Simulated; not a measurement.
# Bilayer T-CrTe2: surface electronic structure, part 4 of 4

Wanted: the bands by layer, the work function or ionisation potential, and valence spectra of bilayer T-CrTe2.

DFT, PBEsol, plane-wave PAW, default files, scalar-relativistic (the session's first sound run).

So far, work function, upper face (eV): step 3 (relaxing the atoms, PBEsol) 5.13; step 4 (layer-resolved bands, DOS and potential, PBEsol) 5.13; step 5 (with spin–orbit coupling, PBEsol spin-orbit) 5.08; step 6 (density and potential on the grid, PBEsol) 5.13.

In doubt: warnings of the run leave room for a lower electronic state, so energies may not be the lowest and differences between runs may mislead.

### 7. Constant-energy maps

Analysers record intensity over the zone at fixed energy, so the same weights are taken on a square grid of wave vectors.

The input, input.yaml:

```yaml
crystal:
  lattice:
    - [3.8632595898, 0.0, 0.0]
    - [-1.9316297949, 3.3456809462, 0.0]
    - [0.0, 0.0, 24.2729875447]
  atoms:
    - { symbol: Te, position: [0.6666666667, 0.3333333333, 0.6752866726] }
    - { symbol: Cr, position: [0.0, 0.0, 0.6152509771], spin: 3.0 }
    - { symbol: Te, position: [0.3333333333, 0.6666666667, 0.5542122557] }
    - { symbol: Te, position: [0.6666666667, 0.3333333333, 0.4457877443] }
    - { symbol: Cr, position: [0.0, 0.0, 0.3847490229], spin: 3.0 }
    - { symbol: Te, position: [0.3333333333, 0.6666666667, 0.3247133274] }
magnetization:
  spin_polarized: true
kpoints:
  mp_grid: { grid: [12, 12, 1] }
scf:
  occupations: { method: fermi_dirac, width: 0.05 }
  n_extra_bands: 10
hamiltonian:
  xc: pbesol
  pseudopotentials: { kind: paw }
output:
  forces: true
  write_potential: true
  volumetric_format: []
  eigenstates:
    kpoints:
      - [0.2843066, -0.261962, 0.0]
      - [0.3439477, -0.2917825, 0.0]
      - [0.4035888, -0.3216031, 0.0]
      - [0.46323, -0.3514236, 0.0]
      - [-0.4771289, -0.3812442, 0.0]
      - [-0.4174878, -0.4110647, 0.0]
      # [... 161 more points ...]
      - [-0.0596411, 0.0298206, 0.0]
      - [0.0, 0.0, 0.0]
    e_range: [-3.0, 1.5]
    unfold:
      supercell_matrix: [[1, 0, 0], [0, 1, 0], [0, 0, 1]]
      layers:
        axis: 3
        edges: [0.159921, 0.415268, 0.415368, 0.584631, 0.584731, 0.840079]
```

Started as:

```console
$ dft run input.yaml --threads 4 --pin off --max-ram 14336MiB --backend cpu --events-out ev --progress --plain --runs-dir out
```

Numbers of over 12 decimals in the logs are rounded to 6 here.

The log of the run:

```text
[...]
Crystal: 6 atoms, lattice volume = 313.734 Å³
Basis set: ecut = 420 eV, 6165 PW (Γ), exchange–correlation on 54×54×360 points (8 copies of the dense FFT grid, shifted against one another)
Bands: 56, of which v1, the nominal top of the filled ones, is band 46 counted from 1 (45 counted from 0)
Symmetry: 12 space group operations
[...]
k-points: 19 of 144
[...]
Starting moments: Σ|m| = 6 μB on 2 of 6 sites
[...]
SCF iter   1: F=—  HF=-34306.714619 eV  |F-HF|=—  |Δ(HF+E_count)|=         —  Δρ=3.71e-2 (↑3.71e-2 ↓2.02e-2)  dr2=1.00e1  dr2_m=4.07e-1  M=4.583 μB ∫|m|=5.486 μB  β_m=0.30  ethr=3.10e-3  ⟨swp⟩=9.9  Hψ=9537  notcnv=0  defer=1
[...]
SCF iter  10: F=-34304.953159 eV  HF=-34304.953159 eV  |F-HF|=5.68e-9  |Δ(HF+E_count)|=   3.65e-9  Δρ=1.24e-6 (↑1.24e-6 ↓3.88e-7)  dr2=9.63e-9  dr2_m=7.96e-10  M=4.971 μB ∫|m|=6.646 μB  ethr=4.73e-11  ⟨swp⟩=15.6  Hψ=14896  notcnv=0
SCF 1 converged in 10 iterations: F = -34304.953159 eV  dr2 = 9.63e-9
[...]
SCF converged after 10 iterations
Magnetization: 4.9713 μB (48.4856 up, 43.5144 down)
Absolute magnetization: 6.6556 μB (∫|ρ↑−ρ↓|, with the PAW one-centre terms)
[...]
Per-site moments (μB) at R_I (Å): [(-0.121164, 1.099023), (2.643745, 1.099023), (-0.130941, 1.104548), (-0.130941, 1.104548), (2.643745, 1.099023), (-0.121164, 1.099023)]
Free energy (F): -34304.953159 eV
[...]
Internal energy: -34304.921388 eV  (E = F + TS)
E sigma→0 (E₀):  -34304.937273 eV
Entropy (-TS):   -0.031771 eV (-5.295 meV/atom)
Fermi energy:    2.391841 eV
[...]
--- Forces (eV/Å), atoms counted from 1 ---
  atom   1  Te     0.00000000     0.00000000     0.12608817
  atom   2  Cr    -0.00000000    -0.00000000     0.07456242
  atom   3  Te     0.00000000    -0.00000000     0.06810631
  atom   4  Te    -0.00000000     0.00000000    -0.06810631
  atom   5  Cr    -0.00000000     0.00000000    -0.07456242
  atom   6  Te    -0.00000000    -0.00000000    -0.12608817
  max |Σ_I F_I| component: 3.47e-18 eV/Å
--- Band table (eV; the first three rows and the last of 38) ---
  k-point 0 ↑: bands = [... 42 lower, 1.2521, 1.9012, 1.9072, 2.9853, 2.9853, 3.3495, 3.3495, 3.6657, ... 6 higher]
  k-point 1 ↑: bands = [... 42 lower, 1.3680, 1.7941, 1.8797, 2.5640, 2.9136, 3.0214, 3.3032, 3.8415, ... 6 higher]
  k-point 2 ↑: bands = [... 42 lower, 1.3824, 1.5762, 1.9238, 2.2780, 2.6301, 2.7010, 3.1112, 3.2755, ... 6 higher]
  k-point 18 ↓: bands = [... 42 lower, 1.3973, 1.3973, 3.9075, 3.9904, 4.3243, 4.3243, 4.4734, 4.4734, ... 6 higher]
```

Run time: 83 s. Hardware: 4 threads of Arm Neoverse V2, shared host; peak memory 2.6 GiB; 5.4 min of CPU time.

A(k, E = +0.00 eV), top over kx and ky. Zero: Fermi level; centre [0, 0, 0]; axes [1, 0, 0], [0, 1, 0].

Ten even steps from '_' (0.22 eV⁻¹) to '@' (4.08 eV⁻¹):
```
--==..--..__::==....__::--::__....==::__..--..==--
****....==....::====::______::====::....==....****
==**..__--::____....__________....____::--__..**==
==**..__--..__......__________......__..--__..**==
**++__..==....--==::--..__..--::==--....==..__++**
----..--____::::..____..::..____..::::____--..----
##::..______--__....::******::....__--______..::##
....________--__::**@@++++++@@**::__--________....
__::________--::%%**--++::++--**%%::--________::__
..==______--::++**++==========++**++::--______==..
==::..::::__::==**--++++**++++--**==::__::::..::==
..__..==....==##++++**::..::**++++##==....==..__..
____..==....++##==++::______::++==##++....==..____
..__..==....==##++++**::..::**++++##==....==..__..
==::..::::__::==**--++++**++++--**==::__::::..::==
..==______--::++**++==========++**++::--______==..
__::________--::%%**--++::++--**%%::--________::__
....________--__::**@@++++++@@**::__--________....
##::..______--__....::******::....__--______..::##
----..--____::::..____..::..____..::::____--..----
**++__..==....--==::--..__..--::==--....==..__++**
==**..__--..__......__________......__..--__..**==
==**..__--::____....__________....____::--__..**==
****....==....::====::______::====::....==....****
--==..--..__::==....__::--::__....==::__..--..==--
```
Columns: kx (Å⁻¹) from -1.16 to 1.16; rows upwards: ky (Å⁻¹) from -1.16 to 1.16.

A(k, E = -0.50 eV), top over kx and ky. Zero: Fermi level; centre [0, 0, 0]; axes [1, 0, 0], [0, 1, 0].

Ten even steps from '0' (1.23 eV⁻¹) to '9' (4.98 eV⁻¹):
```
4133122001757571002213314
4242035410154510145302424
3271047752323232577401723
3352047741322231477402533
5142034200289820024302415
3144221004445444001224413
2483241367213127631423842
3572337332355532337332753
7342195142324232415912437
0023473363343433633743200
0231141355456545531411320
5750052333446443332500575
7750052245666665422500577
5750052333446443332500575
0231141355456545531411320
0023473363343433633743200
7342195142324232415912437
3572337332355532337332753
2483241367213127631423842
3144221004445444001224413
5142034200289820024302415
3352047741322231477402533
3271047752323232577401723
4242035410154510145302424
4133122001757571002213314
```
Columns: kx (Å⁻¹) from -1.16 to 1.16; rows upwards: ky (Å⁻¹) from -1.16 to 1.16.

Levels are drawn here with a half width of 0.08 eV, so heights of A(k,E) don't compare between steps with other widths.

In the map at +0.00 eV the intensity peaks 0.52 Å⁻¹ from the map's centre (the map runs past the first zone), and 44 % of the points pass 30 % of that peak; the grid step of 0.10 Å⁻¹ is coarse against sharp contours.

### 8. Summary of results

```
work function : 5.13 eV
```

The Fermi level of bilayer T-CrTe2 lies 5.13 eV below the vacuum. At 21.2 eV the valence spectrum has its highest listed peaks within 10.8 eV at 0.8 eV (Te 5p), 1.8 eV (Te 5p) and 4.2 eV (Te 5p). At 1486.7 eV the valence spectrum has its highest listed peaks within 13 eV at 0.8 eV (Te 5p), 1.8 eV (Te 5p), 4.3 eV (Te 5p) and 10.4 eV (Te 5s). The shell named is the one with most of the intensity, cross sections included, not always the one with most states there. In the main run, from 1486.7 eV towards hard X-rays the Te 5s share grows by 12 points, as its cross section falls more slowly with photon energy than those of the shells it gains on. With spin-orbit coupling on, the work function moves from 5.13 to 5.08 eV. The state is magnetic, reached from one typed start. The structure comes from a computed Materials Project entry, not from a measurement. The in-plane lattice is the parent's, not this functional's own. Small or evenly spaced maxima in the DOS and spectra can be ripples of the k-mesh.

[Logs are printed without paths, hosts, clocks, repeated set-up lines and the standing remarks that a program may print on its own settings, such as how far it seeks lower states.]

[Hosts, paths, dates, database ids (printed as entryN), source tags and the programs' standing remarks are cut or masked in the printed files.]

[Maps of the electrostatic potential energy from the program leave out the sawtooth potential of an applied field or a dipole correction, so their vacuum need not be flat; work functions include it.]
